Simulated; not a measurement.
# Charge state −1 of vanadium_Si in SiC (P6_3mc), part 2 of 2

How does the lattice of SiC (P6_3mc) respond to vanadium_Si at charge −1, and which states lie at the filling edge? The model is a cell of 108 host atoms with 1 Si taken out and 1 V put in.

Plane-wave PAW DFT, r2SCAN; relaxation and single points of a defect supercell at fixed charge in a uniform background.

So far: Set-up; Relaxation, r2SCAN.

## 2. Relaxation, r2SCAN (continued)

Level of this step: plane-wave PAW DFT, r2SCAN; relaxation of all atoms of a defect supercell at fixed charge in a uniform background; PAW set soft_1.

The steps of the relaxation:

| step | energy less that of the first step (eV) | largest force component (eV/Å) |
| --- | --- | --- |
| 1 | 0.0000 | 3.4665 |
| 2 | -3.1290 | 1.6026 |
| 3 | -4.2156 | 0.1777 |
| 4 | -4.2234 | 0.0446 |
| 5 | -4.2240 | 0.0140 |

The atoms that moved most (Å, from the sites as typed, ahead of the random displacement, the mean shift of all atoms taken out):

| atom | dx | dy | dz | length |
| --- | --- | --- | --- | --- |
| C104 | -0.012 | 0.007 | -0.143 | 0.144 |
| C71 | -0.095 | 0.055 | 0.042 | 0.117 |
| C107 | 0.086 | 0.051 | 0.044 | 0.110 |
| C59 | 0.000 | -0.099 | 0.044 | 0.109 |
| C70 | -0.016 | 0.010 | -0.022 | 0.029 |
| V101 | -0.015 | 0.009 | -0.023 | 0.029 |
| C58 | -0.004 | -0.012 | -0.021 | 0.025 |
| C106 | 0.009 | 0.009 | -0.021 | 0.025 |

The largest force component ends at 0.0140 eV/Å, within the tolerance of 0.02 eV/Å. The energy fell by 4.22 eV, counted from the randomly displaced start.

Neighbours of V101 at the end:

| atom | distance (Å) |
| --- | --- |
| C71 | 1.996 |
| C59 | 2.011 |
| C107 | 2.011 |
| C104 | 2.014 |
| Si62 | 3.068 |
| Si77 | 3.072 |
| Si65 | 3.072 |
| Si98 | 3.074 |
| Si50 | 3.075 |
| Si53 | 3.079 |
| Si5 | 3.079 |
| Si29 | 3.086 |
| Si89 | 3.086 |
| Si63 | 3.098 |
| Si99 | 3.110 |
| Si51 | 3.111 |

## 3. Single point

The relaxed structure is kept and the sampling changed to a 2×2×2 shifted mesh. This run also reports how far each state near the gap is spread, and the spin density at the nuclei.

The sampling is now a 2×2×2 shifted mesh.

Input file qm1_M2.point/input.yaml:

```yaml
crystal:
  checkpoint: "../qm1_M2.relax.run"
  host: checkpoint
total_charge: -1
basis:
  ecutwfc: 500
  xc_grid: 2
hamiltonian:
  xc: r2scan
  pseudopotentials: { kind: paw, paw: { folder: soft_1 } }
kpoints:
  mp_grid: { grid: [2, 2, 2], shift: [0.5, 0.5, 0.5] }
magnetization:
  spin_polarized: true
  initial_magnetization: 2
  spin_locking: { lock_magnetization: hard }
scf:
  occupations: { method: fermi_dirac, width: 0.01 }
  max_iter: 60
output:
  forces: true
  eigenvalues: true
  charged_corrections:
    epsilon: [7.09, 7.09, 7.35]
    static_epsilon: [10.43, 10.43, 10.95]
    defect_position: [0.666667, 0.666667, 0.499722]
  eigenstates: { localisation: true }
  populations: true
  efg: {}
checkpoint:
  read: "../qm1_M2.relax.run"
  write: "../qm1_M2.point.run"
  compress: false
  write_wavefunctions: false
  write_every: 100000
```

The run is started by

```sh
$ dft run input.yaml --threads 4 --pin off --max-ram 15073MiB --backend cpu --events-out ev --progress --plain --runs-dir out
```

Numbers of over 12 decimals in the logs are rounded to 6 here.

What it wrote:

```text
[...]
crystal.checkpoint: the structure is that of <dir>, a `relax` run, at its step 5: its result, under r2scan at a charge of -1 e; 108 atoms read, 0 with a starting moment; crystal.structure_sha256 for this input is
[...]
Crystal: 108 atoms, lattice volume = 1116.095 Å³
Basis set: ecut = 500 eV, 28399 PW (Γ), exchange–correlation on 144×144×240 points (8 copies of the dense FFT grid, shifted against one another)
Bands: 330, of which v1, the nominal top of the filled ones, is band 221 counted from 1 (220 counted from 0)
Symmetry: 1 space group operations
[...]
k-points: 4 of 8 (time reversal used)
[...]
Stability of the state it starts from, as read at its close in the collinear treatment: not read, because the mixer in use, unlike msr1, does not test its closes by its own steps (another_mixer); its run was given moments
Starting moments: Σ|m| = 2 μB on 108 of 108 sites; this step starts from the density that it was given
[...]
SCF iter   9: F=-50396.634946 eV  HF=-50396.634946 eV  |F-HF|=4.65e-8  |Δ(HF+E_count)|=   7.83e-7  Δρ=1.89e-6 (↑1.89e-6 ↓1.75e-6)  dr2=8.49e-8  dr2_τ=1.12e-9  dr2_m=4.66e-9  M=2.000 μB ∫|m|=2.292 μB  ethr=2.26e-11  ⟨swp⟩=7.1  Hψ=11101  notcnv=0
SCF 1 converged in 9 iterations: F = -50396.634946 eV  dr2 = 8.49e-8
[...]
this state was not tested for a lower state beside it, because the mixer in use, unlike msr1, does not test its closes by its own steps (another_mixer; see scf.mixing.algorithm and scf.lower_state_search)
SCF converged after 9 iterations
Magnetization: 2.0000 μB (222.0000 up, 220.0000 down)
Absolute magnetization: 2.2940 μB (∫|ρ↑−ρ↓|, with the PAW one-centre terms)
[...]
Per-site moments (μB) at R_I (Å): [(8.905214727269127e-6, 0.776424), (0.000143624, 0.775924), (0.000508522, 0.777247), [... 105 left out ...]
Free energy (F): -50396.634946 eV
[...]
Internal energy: -50396.634946 eV  (E = F + TS)
E sigma→0 (E₀):  -50396.634946 eV
Fermi energy:    11.632070 (↑ 11.632123, ↓ 10.736720) eV
[...]
--- Forces (eV/Å), atoms counted from 1 ---
  atom   1  Si     0.04247587    -0.02170423     0.03705869
  atom   2  Si    -0.04650397     0.03011662     0.04408355
  [... 2 atoms left out ...]
  atom   5  Si    -0.07401488    -0.00615279    -0.05633814
  [... 23 atoms left out ...]
  atom  29  Si     0.08919179    -0.03042793     0.01333567
  [... 23 atoms left out ...]
  atom  53  Si    -0.02867729     0.06544610    -0.05566916
  [... 5 atoms left out ...]
  atom  59  C     -0.05857907     0.04611443    -0.04666593
  [... 11 atoms left out ...]
  atom  71  C     -0.08798310     0.04846204    -0.02693515
  [... 17 atoms left out ...]
  atom  89  Si     0.07214971    -0.05962084     0.01088881
  [... 9 atoms left out ...]
  atom  99  Si     0.05932537     0.00167235     0.08560140
  [... 1 atom left out ...]
  atom 101  V      0.14017319    -0.08005900     0.11646508
  [... 2 atoms left out ...]
  atom 104  C      0.12588205    -0.06542558    -0.10284043
  [... 2 atoms left out ...]
  atom 107  C     -0.07052585     0.01950929    -0.05094427
  [... 1 atom left out ...]
  max |Σ_I F_I| component: 8.55e-2 eV/Å
--- PAW observables at the nuclei: V_zz in 10²¹ V/m², potentials from the cell's mean, atoms counted from 1 ---
  [... 8 lines on atoms farther from the defect left out ...]
  atom   5  Si V_zz =    -1.047481   η = 0.7639   by run symmetry: allowed
            electrostatic potential = -1361.772147 V   contact ρ = 12850.752094 e/Å³   contact ρ_s (e/Å³): all electrons +0.240567, valence +0.236112
  [... 46 lines on atoms farther from the defect left out ...]
  atom  29  Si V_zz =    -1.144231   η = 0.5823   by run symmetry: allowed
[...]
atom  53  Si V_zz =    -1.044573   η = 0.7625   by run symmetry: allowed
[...]
atom  59  C  V_zz =    -1.443307   η = 0.0645   by run symmetry: allowed
[...]
atom  71  C  V_zz =    -1.505991   η = 0.1004   by run symmetry: allowed
[...]
atom  89  Si V_zz =    -1.145175   η = 0.5862   by run symmetry: allowed
[...]
atom  99  Si V_zz =    -1.275988   η = 0.1155   by run symmetry: allowed
[...]
atom 101  V  V_zz =    -0.650656   η = 0.4973   by run symmetry: allowed
[...]
atom 104  C  V_zz =    -1.398054   η = 0.0146   by run symmetry: allowed
[...]
atom 107  C  V_zz =    -1.443323   η = 0.0637   by run symmetry: allowed
[...]
F Makov-Payne    = n/a  (the rows are of the electrons' constant alone; dft place-levels tells what screens the charge)
[...]
--- Band table (eV; the first three rows and the last of 8) ---
[...]
[... further k-points left out ...]
--- Löwdin populations: 108 sites ---
  site symbol       q [e]    m [muB]
     0     Si      2.9394     0.0001
     1     Si      2.9414     0.0006
  [... 2 atoms left out ...]
     4     Si      2.9631     0.0150
  [... 23 atoms left out ...]
    28     Si      2.9619     0.0151
  [... 23 atoms left out ...]
    52     Si      2.9631     0.0150
  [... 5 atoms left out ...]
    58      C      5.0352    -0.0434
  [... 11 atoms left out ...]
    70      C      5.0329    -0.0464
  [... 17 atoms left out ...]
    88     Si      2.9620     0.0151
  [... 9 atoms left out ...]
    98     Si      2.9622     0.0133
  [... 1 atom left out ...]
   100      V     11.9389     1.9195
  [... 2 atoms left out ...]
   103      C      5.0516    -0.0338
  [... 2 atoms left out ...]
   106      C      5.0354    -0.0433
  [... 1 atom left out ...]
  spilling = 0.010072 (of n_electrons = 442.000000)
```

Elapsed: 8.4 min, on 4 threads of Arm Neoverse V1, shared host; peak memory 9.2 GiB.

In the SCF lines HF is the Harris–Foulkes energy and dr2 the Hartree energy of the density residual, in eV; the loop may stop once dr2 is under the threshold and the program's other checks hold. Hψ counts applications of the Hamiltonian.

Under r2SCAN at a 2×2×2 shifted mesh the largest force component on this structure is 0.14 eV/Å, so it isn't at rest in these settings.

From eigenstates.tsv, first k-point; energies on the run's zero. The participation number counts the atoms that a state is spread over, of 108; bands count from 0.

| spin | band | energy (eV) | occupation | participation | largest share on | share |
| --- | --- | --- | --- | --- | --- | --- |
| down | 214 | 8.882 | 1.00 | 58.8 | C104 | 0.05 |
| down | 215 | 8.954 | 1.00 | 69.2 | C71 | 0.03 |
| down | 216 | 9.037 | 1.00 | 66.7 | C11 | 0.03 |
| down | 217 | 9.108 | 1.00 | 48.4 | C107 | 0.09 |
| down | 218 | 9.245 | 1.00 | 19.6 | C59 | 0.13 |
| down | 219 | 9.299 | 1.00 | 20.6 | C71 | 0.14 |
| down | 220 | 12.205 | 0.00 | 77.6 | V101 | 0.06 |
| down | 221 | 12.255 | 0.00 | 89.4 | V101 | 0.03 |
| down | 222 | 12.516 | 0.00 | 85.2 | V101 | 0.04 |
| down | 223 | 12.567 | 0.00 | 80.3 | V101 | 0.05 |
| down | 224 | 12.770 | 0.00 | 79.4 | V101 | 0.06 |
| up | 216 | 9.013 | 1.00 | 67.6 | C107 | 0.03 |
| up | 217 | 9.063 | 1.00 | 44.0 | C107 | 0.07 |
| up | 218 | 9.143 | 1.00 | 24.5 | V101 | 0.11 |
| up | 219 | 9.214 | 1.00 | 48.5 | V101 | 0.07 |
| up | 220 | 11.167 | 1.00 | 2.0 | V101 | 0.71 |
| up | 221 | 11.259 | 1.00 | 2.0 | V101 | 0.71 |
| up | 222 | 12.105 | 0.00 | 37.4 | V101 | 0.13 |
| up | 223 | 12.214 | 0.00 | 58.1 | V101 | 0.09 |
| up | 224 | 12.498 | 0.00 | 64.9 | V101 | 0.07 |
| up | 225 | 12.510 | 0.00 | 50.5 | V101 | 0.11 |
| up | 226 | 12.689 | 0.00 | 41.1 | V101 | 0.13 |

Under r2SCAN at the first k-point of a 2×2×2 shifted mesh, the highest filled state is spin up, spread over 2 of 108 atoms, and the lowest empty one, 0.85 eV above it, is spin up, spread over 37 of 108 atoms.

Valence electrons by atom (Löwdin), nearest atoms first, with the excess over far atoms of the same element, which can also hold differences between inequivalent host sites (the log counts sites from 0):

| atom | distance from the centre (Å) | electrons | excess |
| --- | --- | --- | --- |
| V101 | 0.03 | 11.939 | - |
| C107 | 1.99 | 5.035 | 0.053 |
| C59 | 2.00 | 5.035 | 0.053 |
| C71 | 2.01 | 5.033 | 0.051 |
| C104 | 2.04 | 5.052 | 0.070 |
| Si29 | 3.07 | 2.962 | 0.013 |
| Si89 | 3.07 | 2.962 | 0.013 |
| Si5 | 3.08 | 2.963 | 0.014 |

The largest moments in the atoms' spheres: V101 1.37, C71 -0.02, C59 -0.02, C107 -0.02, C104 -0.02, Si65 0.00 μB.

Contact couplings A = (2/3) μ0 ge μB gN μN ρs / (2S h), for each element's most abundant magnetic isotope:

| atom | isotope | distance from the centre (Å) | contact spin density (e/Å³) | A (MHz) |
| --- | --- | --- | --- | --- |
| V101 | 51V | 0.03 | -0.671 | -58.5 |
| Si51 | 29Si | 3.09 | 0.290 | -19.1 |
| Si99 | 29Si | 3.09 | 0.290 | -19.1 |
| Si63 | 29Si | 3.09 | 0.286 | -18.9 |
| Si65 | 29Si | 3.09 | 0.245 | -16.1 |
| Si77 | 29Si | 3.09 | 0.245 | -16.1 |
| Si53 | 29Si | 3.08 | 0.241 | -15.8 |
| Si5 | 29Si | 3.08 | 0.241 | -15.8 |
| Si89 | 29Si | 3.07 | 0.240 | -15.8 |
| Si29 | 29Si | 3.07 | 0.240 | -15.8 |

From the caveats of place-levels on the r2SCAN run of this state at a 2×2×2 shifted mesh, each cut to its opening words:

- charge −1 (2 μB): flagged: stability check not made

## 4. Summary of results

| Item | Value |
| --- | --- |
| charge | −1 |
| total moment | 2.00 μB, locked in the input |
| energy gained in the first finished relaxation of this state as set up | 4.22 eV, from the randomly displaced start |
| largest displacement from the ideal sites | 0.14 Å |
| neighbours of V101 | C 2.00, C 2.01, C 2.01, C 2.01, Si 3.07, Si 3.07, Si 3.07, Si 3.07, Si 3.07, Si 3.08, Si 3.08, Si 3.09, Si 3.09, Si 3.10 Å |
| correction by place-levels, image charge and alignment (r2SCAN) | 0.08 eV |
| move of V101 off its site | 0.03 Å |
| highest filled state at the first k-point | spin up, spread over 2 of 108 atoms |
| lowest empty state at the first k-point | 0.85 eV above it, spin up, spread over 37 of 108 atoms |
| largest moment in an atom's sphere | 1.37 μB on V101 |
| largest contact hyperfine coupling | -58 MHz (51V, V101) |

**Reading.** At charge −1 the cell relaxes by 4.22 eV from its start (a figure that depends in part on that start) in its first finished relaxation; after the last one (r2SCAN) atoms stand up to 0.14 Å from the ideal sites; at the first k-point the highest filled state is spread over 2 of 108 atoms and the lowest empty one lies 0.85 eV above it. place-levels (r2SCAN) holds charge −1 at 2 μB (lowest) and 0 μB (1.06 eV over the lowest), and puts (0/−1) at 1.79 eV above the valence top, with a gap of 2.37 eV. The energy fell by 4.224 eV from the randomly displaced start; against the sites as typed, C104 ends farthest off, by 0.14 Å, once the mean shift is taken out. Against a neutral run at the same places, place-levels reads the difference in charge as narrow (1.03 Å where it is widest against the cell, wide from 1.39 Å); the carrier so read can be that of either run. Limits: r2SCAN makes the gap too small and tends to spread out bound carriers; force components of up to 0.14 eV/Å remain in a run at the final settings.

[Logs are printed without paths, hosts, clocks, repeated set-up lines and the standing remarks that a program may print on its own settings, such as how far it seeks lower states.]

[Hosts, paths, dates, database ids (printed as entryN), source tags and the programs' standing remarks are cut or masked in the printed files.]

[A defect's name tells the site on which it was built; relaxed atoms can leave that site.]

[For some hosts the program warned that the k-mesh of the response run may be too coarse for force constants and the static dielectric constant; such warnings are not shown here.]
